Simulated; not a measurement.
# Ru_Al in AlN (P6_3mc), charge 0, part 2 of 2

One charge state (0) of a substitutional impurity in AlN (P6_3mc), run in a cell of 72 host atoms with 1 Al taken out and 1 Ru put in.

Plane-wave PAW DFT, r2SCAN; relaxation and single points of a defect supercell.

So far: The starting structure; Relaxation, r2SCAN.

### 2. Relaxation, r2SCAN (continued)

Level of this step: plane-wave PAW DFT, r2SCAN; relaxation of all atoms of a defect supercell; PAW set soft_1.

The steps of the relaxation:

| step | energy less that of the first step (eV) | largest force component (eV/Å) |
| --- | --- | --- |
| 1 | 0.0000 | 4.3859 |
| 2 | -2.3537 | 1.3928 |
| 3 | -2.9323 | 0.1462 |
| 4 | -2.9388 | 0.0278 |
| 5 | -2.9391 | 0.0179 |

The atoms that moved most (Å, from the sites as typed, ahead of the random displacement):

| atom | dx | dy | dz | length |
| --- | --- | --- | --- | --- |
| N40 | 0.003 | -0.001 | 0.200 | 0.200 |
| N11 | -0.135 | -0.076 | -0.071 | 0.170 |
| N43 | -0.003 | 0.154 | -0.071 | 0.169 |
| N35 | 0.132 | -0.077 | -0.071 | 0.169 |
| Al37 | 0.025 | -0.014 | 0.044 | 0.052 |
| Al45 | 0.000 | 0.028 | 0.043 | 0.052 |
| Al13 | -0.024 | -0.014 | 0.043 | 0.051 |
| Al33 | 0.016 | -0.009 | -0.044 | 0.048 |

The largest force component ends at 0.0179 eV/Å, within the tolerance of 0.02 eV/Å. The energy fell by 2.94 eV, counted from the randomly displaced start.

Neighbours of Ru34 at the end:

| atom | distance (Å) |
| --- | --- |
| N35 | 2.063 |
| N43 | 2.065 |
| N11 | 2.066 |
| N40 | 2.075 |
| Al13 | 3.099 |
| Al37 | 3.100 |
| Al45 | 3.100 |
| N36 | 3.113 |
| Al26 | 3.126 |
| Al58 | 3.127 |
| Al2 | 3.127 |
| Al10 | 3.127 |
| Al66 | 3.127 |
| Al42 | 3.128 |
| Al9 | 3.134 |
| Al41 | 3.134 |

### 3. Single point on the relaxed structure

Defect states can disperse in a cell of this size, so the energy is taken again at a 2×2×2 shifted mesh, on the relaxed structure. This run also reports how far each state near the gap is spread, and the spin density at the nuclei.

The sampling is now a 2×2×2 shifted mesh.

q0_M5.point/input.yaml

```yaml
crystal:
  checkpoint: "../q0_M5.relax.run"
  host: checkpoint
basis:
  ecutwfc: 500
  xc_grid: 2
hamiltonian:
  xc: r2scan
  pseudopotentials: { kind: paw, paw: { folder: soft_1 } }
kpoints:
  mp_grid: { grid: [2, 2, 2], shift: [0.5, 0.5, 0.5] }
magnetization:
  spin_polarized: true
  initial_magnetization: 5
  spin_locking: { lock_magnetization: hard }
scf:
  occupations: { method: fermi_dirac, width: 0.01 }
  max_iter: 80
output:
  forces: true
  eigenvalues: true
  charged_corrections:
    epsilon: [4.49, 4.49, 4.72]
    static_epsilon: [8.15, 8.15, 9.65]
    defect_position: [0.444444, 0.555556, 0.499602]
  eigenstates: { localisation: true }
  populations: true
  efg: {}
checkpoint:
  read: "../q0_M5.relax.run"
  write: "../q0_M5.point.run"
  compress: false
  write_wavefunctions: false
  write_every: 100000
```

The run is started by

```bash
dft run input.yaml --threads 4 --pin off --max-ram 15073MiB --backend cpu --events-out ev --progress --plain --runs-dir out
```

Numbers of over 12 decimals in the logs are rounded to 6 here.

Log:

```text
[...]
crystal.checkpoint: the structure is that of <dir>, a `relax` run, at its step 5: its result, under r2scan at a charge of 0 e; 72 atoms read, 1 with a starting moment; crystal.structure_sha256 for this input is
Ru: output.efg is read without spin–orbit coupling, which moves field gradients at and beside such atoms by some per cent and up to a factor of two; PAW files take it under magnetization.noncollinear and magnetization.spin_orbit
[...]
Crystal: 72 atoms, lattice volume = 748.907 Å³
Basis set: ecut = 500 eV, 18913 PW (Γ), exchange–correlation on 144×144×150 points (8 copies of the dense FFT grid, shifted against one another)
Bands: 225, of which v1, the nominal top of the filled ones, is band 151 counted from 1 (150 counted from 0)
Symmetry: 1 space group operations
[...]
k-points: 4 of 8 (time reversal used)
[...]
Stability of the state it starts from, as read at its close in the collinear treatment: not read, because the mixer in use, unlike msr1, does not test its closes by its own steps (another_mixer); its run was given moments
Starting moments: Σ|m| = 5 μB on 1 of 72 sites; this step starts from the density that it was given
[...]
SCF iter   9: F=-38768.498959 eV  HF=-38768.498959 eV  |F-HF|=6.58e-9  |Δ(HF+E_count)|=   4.94e-8  Δρ=1.38e-6 (↑1.25e-6 ↓1.38e-6)  dr2=3.38e-8  dr2_τ=5.14e-10  dr2_m=8.42e-10  M=5.000 μB ∫|m|=5.054 μB  ethr=3.32e-11  ⟨swp⟩=8.5  Hψ=6448  notcnv=0
SCF 1 converged in 9 iterations: F = -38768.498959 eV  dr2 = 3.38e-8
[...]
this state was not tested for a lower state beside it, because the mixer in use, unlike msr1, does not test its closes by its own steps (another_mixer; see scf.mixing.algorithm and scf.lower_state_search)
SCF converged after 9 iterations
Magnetization: 5.0000 μB (153.0000 up, 148.0000 down)
Absolute magnetization: 5.0546 μB (∫|ρ↑−ρ↓|, with the PAW one-centre terms)
[...]
Per-site moments (μB) at R_I (Å): [(0.000102428, 0.776422), (0.00438588, 0.768331), (0.00161585, 0.777950), [... 69 left out ...]
Free energy (F): -38768.498959 eV
[...]
Internal energy: -38768.498959 eV  (E = F + TS)
E sigma→0 (E₀):  -38768.498959 eV
Fermi energy:    9.255666 (↑ 10.702794, ↓ 8.320719) eV
[...]
--- Forces (eV/Å), atoms counted from 1 ---
  atom   1  Al     0.02484238    -0.01216766    -0.02276764
  atom   2  Al     0.01230712     0.00926568     0.00431586
  [... 6 atoms left out ...]
  atom   9  Al     0.01811984    -0.01546708    -0.02663401
  [... 1 atom left out ...]
  atom  11  N     -0.01107583    -0.03442605    -0.00069676
  [... 21 atoms left out ...]
  atom  33  Al     0.02716154    -0.01526190    -0.02057003
  atom  34  Ru    -0.01606791     0.00856225     0.00536051
  atom  35  N      0.05620259    -0.02614418     0.00086316
  atom  36  N     -0.03235592     0.01914223     0.02326013
  [... 3 atoms left out ...]
  atom  40  N     -0.04466432     0.01328310     0.03867480
  atom  41  Al     0.02224573    -0.00761588    -0.02551220
  [... 1 atom left out ...]
  atom  43  N      0.03275603     0.03077882    -0.00582706
  [... 1 atom left out ...]
  atom  45  Al     0.02477261    -0.01766226    -0.02239583
  [... 27 atoms left out ...]
  max |Σ_I F_I| component: 1.83e-2 eV/Å
--- PAW observables at the nuclei: V_zz in 10²¹ V/m², potentials from the cell's mean, atoms counted from 1 ---
  [... 16 lines on atoms farther from the defect left out ...]
  atom   9  Al V_zz =    +0.857244   η = 0.1686   by run symmetry: allowed
            electrostatic potential = -1231.173963 V   contact ρ = 10108.184511 e/Å³   contact ρ_s (e/Å³): all electrons +0.118767, valence +0.114233
  [... 2 lines on atoms farther from the defect left out ...]
  atom  11  N  V_zz =    +1.103858   η = 0.1775   by run symmetry: allowed
[...]
atom  33  Al V_zz =    +0.870924   η = 0.0505   by run symmetry: allowed
[...]
atom  34  Ru V_zz =    +0.827086   η = 0.3624   by run symmetry: allowed
[...]
atom  35  N  V_zz =    +1.092334   η = 0.1762   by run symmetry: allowed
[...]
atom  36  N  V_zz =    -0.023533   η = 0.3518   by run symmetry: allowed
[...]
atom  40  N  V_zz =    +1.007332   η = 0.0245   by run symmetry: allowed
[...]
atom  41  Al V_zz =    +0.857130   η = 0.1665   by run symmetry: allowed
[...]
atom  43  N  V_zz =    +1.099992   η = 0.1779   by run symmetry: allowed
[...]
atom  45  Al V_zz =    +0.647409   η = 0.5090   by run symmetry: allowed
[...]
--- Band table (eV; the first three rows and the last of 8) ---
[...]
[... further k-points left out ...]
--- Löwdin populations: 72 sites ---
  site symbol       q [e]    m [muB]
     0     Al      1.8628     0.0005
     1     Al      1.8845     0.0147
  [... 6 atoms left out ...]
     8     Al      1.8771     0.0064
  [... 1 atom left out ...]
    10      N      6.0185     0.3141
  [... 21 atoms left out ...]
    32     Al      1.8771     0.0066
    33     Ru     14.7256     3.3495
    34      N      6.0174     0.3156
    35      N      6.0683     0.0212
  [... 3 atoms left out ...]
    39      N      6.0161     0.2857
    40     Al      1.8771     0.0064
  [... 1 atom left out ...]
    42      N      6.0184     0.3144
  [... 1 atom left out ...]
    44     Al      1.8828     0.0061
  [... 27 atoms left out ...]
  spilling = 0.008371 (of n_electrons = 301.000000)
```

Run time: 3.6 min. Hardware: 4 threads of Arm Neoverse V1, shared host; peak memory 4.7 GiB.

Reading the cycles: dr2 is the Hartree energy of the density residual (eV), the measure of convergence; HF is the Harris–Foulkes estimate of the energy, which meets the free energy F at convergence.

Under r2SCAN at a 2×2×2 shifted mesh the largest force component on this structure is 0.06 eV/Å.

From eigenstates.tsv, first k-point; energies on the run's zero. The participation number counts the atoms that a state is spread over, of 72; bands count from 0.

| spin | band | energy (eV) | occupation | participation | largest share on | share |
| --- | --- | --- | --- | --- | --- | --- |
| down | 142 | 6.571 | 1.00 | 41.1 | N39 | 0.05 |
| down | 143 | 6.616 | 1.00 | 39.2 | N51 | 0.05 |
| down | 144 | 6.750 | 1.00 | 43.1 | N7 | 0.04 |
| down | 145 | 6.805 | 1.00 | 34.6 | N36 | 0.08 |
| down | 146 | 6.822 | 1.00 | 39.3 | N44 | 0.04 |
| down | 147 | 6.924 | 1.00 | 45.2 | N51 | 0.03 |
| down | 148 | 9.719 | 0.00 | 2.0 | Ru34 | 0.70 |
| down | 149 | 9.752 | 0.00 | 2.0 | Ru34 | 0.70 |
| down | 150 | 10.511 | 0.00 | 3.3 | Ru34 | 0.53 |
| down | 151 | 10.619 | 0.00 | 3.3 | Ru34 | 0.53 |
| down | 152 | 10.833 | 0.00 | 3.2 | Ru34 | 0.54 |
| up | 147 | 6.858 | 1.00 | 43.9 | Ru34 | 0.04 |
| up | 148 | 7.105 | 1.00 | 7.1 | Ru34 | 0.34 |
| up | 149 | 7.185 | 1.00 | 7.0 | Ru34 | 0.33 |
| up | 150 | 8.474 | 1.00 | 4.4 | Ru34 | 0.42 |
| up | 151 | 8.641 | 1.00 | 4.8 | Ru34 | 0.39 |
| up | 152 | 8.813 | 1.00 | 4.6 | Ru34 | 0.40 |
| up | 153 | 13.096 | 0.00 | 48.9 | Ru34 | 0.07 |
| up | 154 | 13.175 | 0.00 | 66.5 | Al61 | 0.03 |
| up | 155 | 13.226 | 0.00 | 64.7 | Al38 | 0.03 |
| up | 156 | 13.427 | 0.00 | 62.1 | Al18 | 0.03 |
| up | 157 | 13.510 | 0.00 | 62.8 | Al61 | 0.03 |

Under r2SCAN at the first k-point of a 2×2×2 shifted mesh, the highest filled state is spin up, spread over 5 of 72 atoms, and the lowest empty one, 0.91 eV above it, is spin down, spread over 2 of 72 atoms.

Valence electrons by atom (Löwdin), nearest atoms first, with the excess over far atoms of the same element, which can also hold differences between inequivalent host sites (the log counts sites from 0):

| atom | distance from the centre (Å) | electrons | excess |
| --- | --- | --- | --- |
| Ru34 | 0.03 | 14.726 | - |
| N35 | 2.05 | 6.017 | -0.054 |
| N43 | 2.06 | 6.018 | -0.053 |
| N11 | 2.06 | 6.018 | -0.053 |
| N40 | 2.10 | 6.016 | -0.055 |
| N36 | 3.09 | 6.068 | -0.003 |
| Al41 | 3.11 | 1.877 | 0.015 |
| Al9 | 3.11 | 1.877 | 0.015 |

The largest moments in the atoms' spheres: Ru34 2.52, N35 0.21, N43 0.21, N11 0.21, N40 0.19, N36 0.02 μB.

Contact couplings A = (2/3) μ0 ge μB gN μN ρs / (2S h), for each element's most abundant magnetic isotope:

| atom | isotope | distance from the centre (Å) | contact spin density (e/Å³) | A (MHz) |
| --- | --- | --- | --- | --- |
| Ru34 | 101Ru | 0.03 | -9.45 | 64.5 |
| N43 | 14N | 2.06 | 0.624 | 6.0 |
| N35 | 14N | 2.05 | 0.624 | 6.0 |
| N11 | 14N | 2.06 | 0.623 | 6.0 |
| N40 | 14N | 2.10 | 0.602 | 5.8 |
| Al26 | 27Al | 3.13 | 0.141 | 4.9 |
| Al58 | 27Al | 3.13 | 0.141 | 4.9 |
| Al42 | 27Al | 3.13 | 0.141 | 4.9 |
| Al10 | 27Al | 3.13 | 0.141 | 4.9 |
| Al2 | 27Al | 3.13 | 0.139 | 4.8 |

From the caveats of place-levels on the r2SCAN run of this state at a 2×2×2 shifted mesh, each cut to its opening words:

- charge 0 (5 μB): flagged: stability check not made

### 4. Summary of results

```yaml
charge: 0
total_moment: 5.00 μB, locked in the input
energy_over_the_lowest_state_of_this_charge_uncorrected: 0.42 eV
energy_gained_in_the_first_finished_relaxation_of_this_state_as_set_up: 2.94 eV, from the randomly displaced start
largest_displacement_from_the_ideal_sites: 0.20 Å
neighbours_of_ru34: N 2.06, N 2.07, N 2.07, N 2.07, Al 3.10, Al 3.10, Al 3.10, N 3.11, Al 3.13, Al 3.13, Al 3.13, Al 3.13, Al 3.13, Al 3.13 Å
move_of_ru34_off_its_site: 0.03 Å
highest_filled_state_at_the_first_k_point: spin up, spread over 5 of 72 atoms
lowest_empty_state_at_the_first_k_point: 0.91 eV above it, spin down, spread over 2 of 72 atoms
largest_moment_in_an_atom_s_sphere: 2.52 μB on Ru34
largest_contact_hyperfine_coupling: 65 MHz (101Ru, Ru34)
```

In words: At charge 0 the cell relaxes by 2.94 eV from its start (a figure that depends in part on that start) in its first finished relaxation; after the last one (r2SCAN) atoms stand up to 0.20 Å from the ideal sites; at the first k-point the highest filled state is spread over 5 of 72 atoms and the lowest empty one lies 0.91 eV above it. place-levels (r2SCAN) holds charge 0 at 1 μB (lowest), 3 μB (0.40 eV over the lowest) and 5 μB (0.42 eV over the lowest), and puts (+1/0) at 2.35 eV and (0/−1) at 3.13 eV above the valence top, with a gap of 4.88 eV. Another run of this charge, with another spin or start, lies 0.42 eV lower under r2SCAN at a 2×2×2 shifted mesh, so this is not the ground state. The energy fell by 2.939 eV from the randomly displaced start; against the sites as typed, N40 ends farthest off, by 0.20 Å. What this leaves open: r2SCAN makes the gap too small and tends to spread out bound carriers; spin–orbit coupling, which can matter with heavy atoms, is left out.

[Logs are printed without paths, hosts, clocks, repeated set-up lines and the standing remarks that a program may print on its own settings, such as how far it seeks lower states.]

[Hosts, paths, dates, database ids (printed as entryN), source tags and the programs' standing remarks are cut or masked in the printed files.]

[A defect's name tells the site on which it was built; relaxed atoms can leave that site.]

[For some hosts the program warned that the k-mesh of the response run may be too coarse for force constants and the static dielectric constant; such warnings are not shown here.]
